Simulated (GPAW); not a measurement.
## Optical response of MgO (Periclase)

Wanted: where MgO (Periclase) starts to absorb, how strongly, and its refractive index. The cell comes from an older database entry, whose edges can differ from later determinations, mostly by under a per cent.

Method: DFT, LDA, plane-wave PAW (GPAW data sets), scalar-relativistic, RPA, optical limit, in GPAW 26.7.0.

The database entry behind the starting cell differs from later determinations by our own check (about 0.1 % long), so it need not match the best structure at ambient conditions.

## (1) The structure

Symmetry: Fm-3m, No. 225, cubic system. The conventional cell has a = 4.217 Å, b = 4.217 Å, c = 4.217 Å, α = 90.00°, β = 90.00°, γ = 90.00°. Nearest to Mg lie 6 O at 2.11 Å. Nearest to O lie 6 Mg at 2.11 Å. Farther neighbours and most contacts between anions are not listed.

## (2) Ground state

First the ground state: is it a metal or has it a gap?

This step: DFT, LDA, plane-wave PAW (GPAW data sets), scalar-relativistic, ground state (GPAW 26.7.0).

The input, gs.py:

```python
from ase import Atoms
from ase.dft.bandgap import bandgap
from gpaw import GPAW, PW, FermiDirac

atoms = Atoms(['Mg', 'O'],
              cell=[[0.000000000000, 2.108500000000, 2.108500000000],
                    [2.108500000000, 0.000000000000, 2.108500000000],
                    [2.108500000000, 2.108500000000, 0.000000000000]],
              scaled_positions=[[0.000000000000, 0.000000000000, 0.000000000000],
                                [0.500000000000, 0.500000000000, 0.500000000000]],
              pbc=[True, True, True])
atoms.calc = GPAW(mode=PW(500), xc='LDA', kpts={'size': (9, 9, 9), 'gamma': True},
                  occupations=FermiDirac(0.05), maxiter=150, txt='gs.txt')
print('energy (eV)', atoms.get_potential_energy())
print('Fermi level (eV)', atoms.calc.get_fermi_level())
print('valence electrons', atoms.calc.get_number_of_electrons())
print('gap (eV)', bandgap(atoms.calc, output=None)[0])
print('direct gap (eV)', bandgap(atoms.calc, direct=True, output=None)[0])
atoms.calc.write('gs.gpw')
```

The run is started by

```bash
> OMP_NUM_THREADS=1 python gs.py
```

Numbers of over 12 decimals in the logs are rounded to 6 here.

What it wrote:

```text
__  _  _
 | _ |_)|_||  |
 |__||  | ||/\| - 26.7.0

Versions:
  Python: 3.12.14
  ASE:    3.29.0
  Numpy:  2.5.5
  Scipy:  1.18.1
  Libxc:  7.0.0

Input parameters:
  mode=PW(ecut=500.0),
  kpts=MonkhorstPack(size=(9, 9, 9), gamma=True),
  maxiter=150,
  occupations=Occupations(name='fermi-dirac', width=0.05, fixmagmom=False),
  xc=XC(name='LDA')

Diagonalizing LCAO Hamiltonian
Converting LCAO to pw mode

              O

       Mg

Atoms  # Å, Bohr magnetons
|   | symbol |        x |        y |        z |    initial magnetic moments |
| 0 |     Mg | 0.000000 | 0.000000 | 0.000000 | ( 0.0000,  0.0000,  0.0000) |
| 1 |      O | 2.108500 | 2.108500 | 2.108500 | ( 0.0000,  0.0000,  0.0000) |

Unit cell  # Å
| periodic |        x |        y |        z |  lengths |    angles |
|      yes | 0.000000 | 2.108500 | 2.108500 | 2.981869 | 60.000000 |
|      yes | 2.108500 | 0.000000 | 2.108500 | 2.981869 | 60.000000 |
|      yes | 2.108500 | 2.108500 | 0.000000 | 2.981869 | 60.000000 |

Number of symmetries: 48
Symmetry operations  # r_c * U_cc + t_c -> r_c
|    | kind |            matrix            |
|  0 |  σ   |  1, 0, 0,  1, 0,-1,  1,-1, 0 |
|  1 |  C2  |  1, 0, 0,  1,-1, 0,  1, 0,-1 |
|  2 |  E   |  1, 0, 0,  0, 1, 0,  0, 0, 1 |
|  3 |  σ   |  1, 0, 0,  0, 0, 1,  0, 1, 0 |
|  4 |  C4  |  1, 0,-1,  1, 0, 0,  1,-1, 0 |
|  5 |  S6  |  1, 0,-1,  1,-1, 0,  1, 0, 0 |
|  6 |  σ   |  1, 0,-1,  0, 1,-1,  0, 0,-1 |
|  7 |  C3  |  1, 0,-1,  0, 0,-1,  0, 1,-1 |
|  8 |  S6  |  1,-1, 0,  1, 0, 0,  1, 0,-1 |
|  9 |  C4  |  1,-1, 0,  1, 0,-1,  1, 0, 0 |
| 10 |  C3  |  1,-1, 0,  0,-1, 1,  0,-1, 0 |
| 11 |  σ   |  1,-1, 0,  0,-1, 0,  0,-1, 1 |
| 12 |  σ   |  0, 1, 0,  1, 0, 0,  0, 0, 1 |
| 13 |  C4  |  0, 1, 0,  0, 1,-1, -1, 1, 0 |
| 14 |  C3  |  0, 1, 0,  0, 0, 1,  1, 0, 0 |
| 15 |  S6  |  0, 1, 0, -1, 1, 0,  0, 1,-1 |
| 16 |  C2  |  0, 1,-1,  1, 0,-1,  0, 0,-1 |
| 17 |  σ   |  0, 1,-1,  0, 1, 0, -1, 1, 0 |
| 18 |  S4  |  0, 1,-1,  0, 0,-1,  1, 0,-1 |
| 19 |  C4  |  0, 1,-1, -1, 1, 0,  0, 1, 0 |
| 20 |  C3  |  0, 0, 1,  1, 0, 0,  0, 1, 0 |
| 21 |  σ   |  0, 0, 1,  0, 1, 0,  1, 0, 0 |
| 22 |  S6  |  0, 0, 1,  0,-1, 1, -1, 0, 1 |
| 23 |  C4  |  0, 0, 1, -1, 0, 1,  0,-1, 1 |
| 24 |  S4  |  0, 0,-1,  1, 0,-1,  0, 1,-1 |
| 25 |  C3  |  0, 0,-1,  0, 1,-1,  1, 0,-1 |
| 26 |  C2  |  0, 0,-1,  0,-1, 0, -1, 0, 0 |
| 27 |  S6  |  0, 0,-1, -1, 0, 0,  0,-1, 0 |
| 28 |  S4  |  0,-1, 1,  1,-1, 0,  0,-1, 0 |
| 29 |  C4  |  0,-1, 1,  0, 0, 1, -1, 0, 1 |
| 30 |  C2  |  0,-1, 1,  0,-1, 0,  1,-1, 0 |
| 31 |  σ   |  0,-1, 1, -1, 0, 1,  0, 0, 1 |
| 32 |  C3  |  0,-1, 0,  1,-1, 0,  0,-1, 1 |
| 33 |  S6  |  0,-1, 0,  0, 0,-1, -1, 0, 0 |
| 34 |  S4  |  0,-1, 0,  0,-1, 1,  1,-1, 0 |
| 35 |  C2  |  0,-1, 0, -1, 0, 0,  0, 0,-1 |
| 36 |  C2  | -1, 1, 0,  0, 1, 0,  0, 1,-1 |
| 37 |  S6  | -1, 1, 0,  0, 1,-1,  0, 1, 0 |
| 38 |  S4  | -1, 1, 0, -1, 0, 1, -1, 0, 0 |
| 39 |  C3  | -1, 1, 0, -1, 0, 0, -1, 0, 1 |
| 40 |  S6  | -1, 0, 1,  0, 0, 1,  0,-1, 1 |
| 41 |  C2  | -1, 0, 1,  0,-1, 1,  0, 0, 1 |
| 42 |  C3  | -1, 0, 1, -1, 1, 0, -1, 0, 0 |
| 43 |  S4  | -1, 0, 1, -1, 0, 0, -1, 1, 0 |
| 44 |  C2  | -1, 0, 0,  0, 0,-1,  0,-1, 0 |
| 45 |  i   | -1, 0, 0,  0,-1, 0,  0, 0,-1 |
| 46 |  σ   | -1, 0, 0, -1, 1, 0, -1, 0, 1 |
| 47 |  C2  | -1, 0, 0, -1, 0, 1, -1, 1, 0 |

BZ-sampling:
  Number of BZ points: 729
  Number of IBZ points: 35

  Monkhorst-Pack size: [9, 9, 9]
  Monkhorst-Pack shift: [0, 0, 0]

K-points  # in reciprocal-cell coordinates
|     |                                coordinates |     weight |
|   0 | (  0.00000000,   0.00000000,   0.00000000) | 0.00137174 |
|   1 | (  0.11111111,   0.11111111,   0.00000000) | 0.00823045 |
|   2 | (  0.11111111,   0.11111111,   0.11111111) | 0.01097394 |
|   3 | (  0.22222222,   0.11111111,   0.11111111) | 0.01646091 |
|   4 | (  0.22222222,   0.22222222,   0.00000000) | 0.00823045 |
|   5 | (  0.22222222,   0.22222222,   0.11111111) | 0.03292181 |
|   6 | (  0.22222222,   0.22222222,   0.22222222) | 0.01097394 |
|   7 | (  0.33333333,   0.22222222,   0.11111111) | 0.03292181 |
|   8 | (  0.33333333,   0.22222222,   0.22222222) | 0.03292181 |
|   9 | (  0.33333333,   0.33333333,  -0.33333333) | 0.01646091 |
| ... |                                            |            |
|  34 | (  0.44444444,   0.44444444,   0.44444444) | 0.01097394 |

Plane wave coefficients: 531
Cutoff: 500.0 eV

Spin-components: 1 (collinear spins)
Bands:           12
Projectors:      10
Spin-degeneracy: 2
Datatype:        complex128

Parallelization:
  kpt:    1
  domain: 1
  band:   1

Density:
  Valence electrons: 16.0
  Components: 1
  Grid points: [16 16 16]
  Charge: 0.0  # |e|

Potential:
  Grid points: [16 16 16]

species:
  Mg:
    name:    Magnesium
    id:
    Z:       12.0
    valence: 10
    core:    2
    charge:  0.0  # [|e|]
    compensation charges:
      type: gauss
      rc: 0.33  # [Å]
      lmax: 2
    cutoffs:
      filter: 1.86  # [Å]
      core: 0.54  # [Å]
    projectors
    | kind |    occ | energy [eV] | rcut [Å] |
    |   2s |  2.000 |     -79.291 |    1.090 |
    |   3s |  2.000 |      -4.782 |    1.090 |
    |   2p |  6.000 |     -46.725 |    1.085 |
    |   3p |  0.000 |      -1.374 |    1.085 |
    |    d |        |       0.000 |    1.037 |

    Using partial waves for Mg as LCAO basis

  O:
    name:    Oxygen
    id:
    Z:       8.0
    valence: 6
    core:    2
    charge:  0.0  # [|e|]
    compensation charges:
      type: gauss
      rc: 0.21  # [Å]
      lmax: 2
    cutoffs:
      filter: 1.17  # [Å]
      core: 0.83  # [Å]
    projectors
    | kind |    occ | energy [eV] | rcut [Å] |
    |   2s |  2.000 |     -23.752 |    0.688 |
    |   2p |  4.000 |      -9.195 |    0.598 |
    |    s |        |       3.459 |    0.688 |
    |    p |        |      18.016 |    0.598 |
    |    d |        |       0.000 |    0.619 |

    Using partial waves for O as LCAO basis

Reference energy: -7455.138085  # eV

eigensolver:
  PPCG
  Converge bands: occupied
  niter=2

density mixing:
  MSR1-Mixer
  Pratt-step length: 0.05
  Maximum mixing coefficient: 0.75
  Old densities: 10
  SVD Regularization: 0.005
  Good broyden scale: 1.0
  Trust region scale: 1.0
  Backstep threshold: 4.0
  History deletion threshold: 6.0
  Fourier metric: weight=20.0, sigma=0.015

occupation numbers:
  Fermi-Dirac:
    width: 0.0500  # eV

poisson solver:
  ecut: 4000.0  # eV

xc functional:
  name: None

convergence criteria:
- Maximum [total energy] change in last 3 cyles: 0.0005 eV / valence electron
- Maximum integral of absolute [dens]ity change: 0.0001 electrons / valence electron
- Maximum integral of absolute [eigenst]ate change: 4e-08 eV^2 / valence electron
maximum number of iterations: 150

SCF iterations
|iter     |      energy | eigst |  dens |
|iter:   1||  -14.405258 | +0.05 |       |
|iter:   2||  -14.079551 | -2.15 | -1.00 |
|iter:   3||  -13.157770 | -1.17 | -1.05 |
|iter:   4||  -13.144504 | -3.43 | -1.59 |
|iter:   5||  -13.140796 | -3.46 | -1.87 |
|iter:   6||  -13.140800c| -5.87 | -3.06 |
|iter:   7||  -13.140805c| -6.78 | -3.46 |
|iter:   8||  -13.140805c| -8.33c| -4.50c|

Converged in 8 steps
SCF loop duration: 2.857 s (0.357 s/step)
Energy contributions relative to reference atoms: (reference = -7455.138085)

Energy contributions:
  Kinetic:           7.360948
  Coulomb:          -5.443695
  Zero:             -0.066178
  External:          0.000000
  Xc:              -14.991879
  Entropy:          -0.000000
  Spinorbit:         0.000000
  ----------------------------
  Free energy:     -13.140805
  Extrapolated:    -13.140805

dipole moment: (-6.096018, -6.096018, -6.096018)  # |e|*Ang

Fermi level: 5.423
Eigenvalues  # (at kpt = [0.000, 0.000, 0.000])
| band index |      eig [eV] | occ [0-2] |
|          0 |       -67.080 |     2.000 |
|          1 |       -34.499 |     2.000 |
|          2 |       -34.499 |     2.000 |
|          3 |       -34.499 |     2.000 |
|          4 |       -12.518 |     2.000 |
|          5 |         4.448 |     2.000 |
|          6 |         4.448 |     2.000 |
|          7 |         4.448 |     2.000 |
|          8 |         9.101 |     0.000 |
|          9 |        20.030 |     0.000 |
|         10 |        28.455 |     0.000 |
|         11 |        28.455 |     0.000 |

Gap: 4.653 eV
Transition (v -> c):
  (s=0, k=0, n=7, [0.00, 0.00, 0.00]) -> (s=0, k=0, n=8, [0.00, 0.00, 0.00])
No difference between direct/indirect transitions

--- standard output ---
energy (eV) -13.140805
Fermi level (eV) 5.422701
valence electrons 16.0
gap (eV) 4.652817
direct gap (eV) 4.652817
```

It took 4.6 s on 1 thread of Arm Neoverse V1, shared host; peak memory 0.13 GiB.

This step gave:

| Item | Value |
| --- | --- |
| energy | -13.14 eV |
| Fermi energy | 5.423 eV |
| gap on the k-mesh | 4.653 eV |
| direct gap on the mesh | 4.653 eV |
| electrons | 16 |

There is a gap, 4.65 eV on this mesh (points off the mesh can give less), so no carriers' term is needed.

## (3) Bands for the response

The response needs many more empty bands than the density does.

This step: DFT, LDA, plane-wave PAW (GPAW data sets), scalar-relativistic, bands at fixed density (GPAW 26.7.0).

The input, nscf.py:

```python
from ase.dft.bandgap import bandgap
from gpaw import GPAW, FermiDirac

calc = GPAW('gs.gpw').fixed_density(kpts={'size': (16, 16, 16), 'gamma': True}, nbands=27, convergence={'bands': 21},
                                    occupations=FermiDirac(0.001), txt='nscf.txt')
print('gap (eV)', bandgap(calc, output=None)[0])
print('direct gap (eV)', bandgap(calc, direct=True, output=None)[0])
print('top band over the Fermi level (eV)', min(calc.get_eigenvalues(kpt=k)[20] for k in range(len(calc.get_ibz_k_points()))) - calc.get_fermi_level())
calc.write('full.gpw', mode='all')
```

The run is started by

```bash
> OMP_NUM_THREADS=1 python nscf.py
```

What it wrote:

```text
Diagonalizing LCAO Hamiltonian
Converting LCAO to pw mode
convergence criteria:
- Maximum integral of absolute [eigenst]ate change: 4e-08 eV^2 / valence electron
maximum number of iterations: 150

SCF iterations
|iter     |      energy | eigst |  dens |
|iter:   1||             | +2.95 |       |
|iter:   2||             | +1.01 |       |
|iter:   3||             | -1.06 |       |
|iter:   4||             | -3.12 |       |
|iter:   5||             | -4.97 |       |
|iter:   6||             | -6.87 |       |
|iter:   7||             | -7.83c|       |
SCF steps: 7
  __  _  _
 | _ |_)|_||  |
 |__||  | ||/\| - 26.7.0

Versions:
  Python: 3.12.14
  ASE:    3.29.0
  Numpy:  2.5.5
  Scipy:  1.18.1
  Libxc:  7.0.0

Input parameters:
  mode=PW(ecut=500.0),
  convergence={'bands': 21},
  gpts=array([16, 16, 16]),
  kpts=MonkhorstPack(size=(16, 16, 16), gamma=True),
  maxiter=150,
  nbands=27,
  occupations=Occupations(name='fermi-dirac', width=0.001, fixmagmom=False),
  parallel={},
  xc=XC(name='LDA')

--- standard output ---
gap (eV) 4.644345
direct gap (eV) 4.652817
top band over the Fermi level (eV) 34.361203
```

Wall time 23 s (1 thread); peak memory 0.17 GiB.

This step gave:

```
gap on the k-mesh : 4.644 eV
```

## (4) Dielectric function, RPA

Local fields let the induced charge screen the field inside the cell, which as a rule lowers ε, most along directions where the density is uneven.

This step: DFT, LDA, plane-wave PAW (GPAW data sets), scalar-relativistic, RPA, optical limit (GPAW 26.7.0).

The input, df.py:

```python
from gpaw.response.df import DielectricFunction

df = DielectricFunction('full.gpw', frequencies={'type': 'nonlinear', 'domega0': 0.03, 'omega2': 8},
                        ecut=50,
                        eta=0.1,
                        nbands=21,
                        txt='df.txt')
for direction in ['x']:
    df.get_dielectric_function(xc='RPA', direction=direction, filename=f'df_{direction}.csv')
```

The run is started by

```bash
> OMP_NUM_THREADS=1 python df.py
```

What it wrote:

```text
Using integrator: PointIntegrator
NonLinearFrequencyDescriptor(from 0.000 to 114.687 eV, 552 points)
Nonperiodic BCs:  [False False False]
Using integrator: PointIntegrator
NonLinearFrequencyDescriptor(from 0.000 to 114.687 eV, 552 points)
Nonperiodic BCs:  [False False False]

Calculating chi0 body with:
    Ground state adapter containing:
    Number of spins: 1
    Number of kpoints: 4096
    Number of irreducible kpoints: 145
    Number of completely occupied states: 8
    Number of partially occupied states: 8

    Linear response parametrization:
    q_c: [0.0, 0.0, 0.0]
    Number of frequency points: 552
    Planewave cutoff: 50.0
    Number of bands: 21
    Number of planewaves: 15
    Broadening (eta): 0.1

Integrating chi0 body.

Symmetries of q_c:
    Direct symmetries (Uq -> q): 48
    Indirect symmetries (TUq -> q): 0
In total 48 allowed symmetries.

145 groups of equivalent kpoints. 96.4599609375% reduction.

Integral kind: spectral function

Calculating chi0 optical extensions with:
    Ground state adapter containing:
    Number of spins: 1
    Number of kpoints: 4096
    Number of irreducible kpoints: 145
    Number of completely occupied states: 8
    Number of partially occupied states: 8

    Linear response parametrization:
    Number of frequency points: 552
    Planewave cutoff: 50.0
    Number of bands: 21
    Number of planewaves: 15
    Broadening (eta): 0.1
Integrating chi0 head and wings.

Symmetries of q_c:
    Direct symmetries (Uq -> q): 48
    Indirect symmetries (TUq -> q): 0
In total 48 allowed symmetries.

145 groups of equivalent kpoints. 96.4599609375% reduction.

Integral kind: spectral function wings
```

The job ended after 5.9 s (1 thread; peak memory 0.2 GiB).

Numbers from this step:

- electronic dielectric constant ε∞, mean over x, y and z (by symmetry where fewer were run): 3.115
- main peak of Im epsilon, first axis: 11.05 eV
- centre of weight of the strongest loss peak in the window: 23.36 eV

The Im ε, E ∥ x has structure finer than the step of the table below, so its rows give means over 1 eV, whole bins alone (the curve runs from 0 to 29.9 eV). Peaks (eV: height): 5.6: 1.35, 8.4: 3.55, 11.0: 4.75, 15.2: 2.91, 17.8: 2.65.

Values under the direct gap are tails of Lorentzian lines. Im ε, E ∥ x against photon energy; means over each step:

```tsv
photon energy (eV)	Im ε, E ∥ x
1	0.00455
2	0.0102
3	0.0196
4	0.0508
5	0.539
6	1.09
7	1.36
8	2.34
9	3.21
10	2.98
11	4.09
12	2.59
13	2.01
14	1.95
15	2.58
16	2.36
17	2.14
18	2.29
19	1.15
20	0.769
21	0.933
22	0.614
23	0.472
24	0.378
25	0.292
26	0.247
27	0.210
28	0.230
29	0.186
```

Table of Re ε, E ∥ x by photon energy:

```tsv
photon energy (eV)	Re ε, E ∥ x
0	3.11
1	3.14
2	3.21
3	3.35
4	3.63
5	4.04
6	4.34
7	4.18
8	4.57
9	2.95
10	2.68
11	1.79
12	0.430
13	0.873
14	1.30
15	1.33
16	0.517
17	0.316
18	-0.353
19	-0.566
20	0.0583
21	0.0114
22	0.0134
23	0.111
24	0.248
25	0.360
26	0.442
27	0.545
28	0.582
29	0.715
```

The reflectivity at normal incidence, E ∥ x has structure finer than the step of the table below, so its rows give means over 0.5 eV, whole bins alone (the curve runs from 0 to 29.9 eV). Peaks (eV: height): 8.39: 19.3, 11.10: 26.1, 18.27: 34.7, 21.62: 23.5.

Reflectivity at normal incidence, E ∥ x against photon energy; means over each step:

photon energy (eV), reflectivity at normal incidence, E ∥ x (%) and a bar:
```
      0.5        7.7 ######
      1.0        7.7 ######
      1.5        7.9 #######
      2.0        8.0 #######
      2.5        8.3 #######
      3.0        8.6 #######
      3.5        9.1 ########
      4.0        9.7 ########
      4.5       10.9 #########
      5.0       11.8 ##########
      5.5       12.0 ##########
      6.0       12.3 ###########
      6.5       12.1 ###########
      7.0       13.4 ############
      7.5       13.8 ############
      8.0       15.9 ##############
      8.5       18.2 ################
      9.0       16.8 ###############
      9.5       15.8 ##############
     10.0       14.1 ############
     10.5       19.9 ##################
     11.0       23.5 #####################
     11.5       21.1 ###################
     12.0       18.6 #################
     12.5       13.9 ############
     13.0       13.7 ############
     13.5        9.7 ########
     14.0       11.0 #########
     14.5       11.3 ##########
     15.0       15.4 ##############
     15.5       17.7 ################
     16.0       16.3 ###############
     16.5       17.7 ################
     17.0       17.1 ###############
     17.5       17.5 ################
     18.0       26.3 ########################
     18.5       32.9 ##############################
     19.0       31.4 #############################
     19.5       27.8 #########################
     20.0       17.9 ################
     20.5       13.5 ############
     21.0       16.8 ###############
     21.5       21.8 ####################
     22.0       18.1 ################
     22.5       16.2 ##############
     23.0       15.4 ##############
     23.5       12.4 ###########
     24.0       10.3 #########
     24.5        9.4 ########
     25.0        6.7 #####
     25.5        5.8 #####
     26.0        4.6 ###
     26.5        3.6 ###
     27.0        2.6 ##
     27.5        2.0 #
     28.0        2.2 #
     28.5        1.7 #
     29.0        1.0 
     29.5        0.8
```

Table of refractive index n and extinction k by photon energy:

```tsv
photon energy (eV)	n	k
0	1.76	0
1	1.77	0.00127
2	1.79	0.00282
3	1.83	0.00523
4	1.91	0.0114
5	2.02	0.169
6	2.10	0.213
7	2.07	0.344
8	2.19	0.471
9	1.91	0.828
10	1.79	0.714
11	1.85	1.27
12	1.26	1.08
13	1.27	0.856
14	1.37	0.752
15	1.47	0.905
16	1.21	0.978
17	1.10	0.947
18	1.04	1.20
19	0.581	0.950
20	0.601	0.552
21	0.716	0.708
22	0.559	0.547
23	0.554	0.443
24	0.598	0.331
25	0.647	0.242
26	0.684	0.162
27	0.751	0.139
28	0.781	0.167
29	0.852	0.105
```

The Im ε, E ∥ x has structure finer than the step of the table below, so its rows give means over 1 eV, whole bins alone (the curve runs from 0 to 29.9 eV). Peaks (eV: height): without local fields 5.6: 1.29, 8.4: 3.52, 11.0: 5.68, 15.1: 3.77; with local fields 5.6: 1.35, 8.4: 3.55, 11.0: 4.75, 15.2: 2.91, 17.8: 2.65.

Values under the direct gap are tails of Lorentzian lines. The Im ε, E ∥ x by photon energy; means over each step:

```tsv
photon energy (eV)	without local fields	with local fields
1	0.00470	0.00455
2	0.0105	0.0102
3	0.0199	0.0196
4	0.0503	0.0508
5	0.517	0.539
6	1.04	1.09
7	1.30	1.36
8	2.29	2.34
9	3.23	3.21
10	3.25	2.98
11	4.89	4.09
12	3.19	2.59
13	2.52	2.01
14	2.62	1.95
15	3.40	2.58
16	2.70	2.36
17	2.34	2.14
18	1.92	2.29
19	0.877	1.15
20	0.700	0.769
21	0.723	0.933
22	0.481	0.614
23	0.371	0.472
24	0.307	0.378
25	0.251	0.292
26	0.216	0.247
27	0.195	0.210
28	0.232	0.230
29	0.246	0.186
```

At chosen wavelengths:

```tsv
wavelength (nm)	n	k	R (%)	1/α
1550	1.77	0.001	7.7	122 µm
1064	1.77	0.002	7.8	56 µm
532	1.80	0.003	8.2	12 µm
450	1.82	0.004	8.4	8.0 µm
365	1.85	0.007	9.0	4.3 µm
308	1.91	0.012	9.8	2.1 µm
193	1.99	0.360	12.2	43 nm
```

Below the direct gap, k and the depth come from the tails of the Lorentzian lines, not from transitions.

Rows near the edge hang on the gap, which this functional as a rule makes too small, and phonon-assisted absorption is left out.

## (5) Results

| Item | Value |
| --- | --- |
| electronic dielectric constant ε∞, mean over x, y and z (by symmetry where fewer were run) (RPA) | 3.11 |
| main peak of Im epsilon, first axis | 11.1 eV |
| centre of weight of the strongest loss peak in the window, first axis | 23.4 eV |

**Reading.** At this level (LDA, RPA) MgO has ε∞ = 3.11 and n = 1.77 at 1550 nm, and Im ε peaks at 11.1 eV. On the mesh the gap is 4.64 eV and the least direct gap 4.65 eV. Local fields change the static value along x from 3.25 to 3.11 (-4 %). Distinct maxima of Im ε, read by a parabola through the highest points, lie at 8.41 eV (3.6), 9.66 eV (3.2), 10.49 eV (4.3) and 11.05 eV (4.8). Excitons and phonon-assisted transitions are missing; LDA gaps are as a rule too small, which pulls the onset down and ε∞ up. The sum runs over mesh points, so small or evenly spaced maxima can still be ripples of the mesh. In this version of GPAW the matrix elements of the optical limit are incomplete, which can lower ε − 1 by up to a tenth where first-row anions or d states rule, and shift it by more in d metals.

[Machine, clock and banner lines and Python warnings are left out of the logs.]

[Logs are printed without paths, hosts, clocks, repeated set-up lines and the standing remarks that a program may print on its own settings, such as how far it seeks lower states.]

[Hosts, paths, dates, database ids (printed as entryN), source tags and the programs' standing remarks are cut or masked in the printed files.]
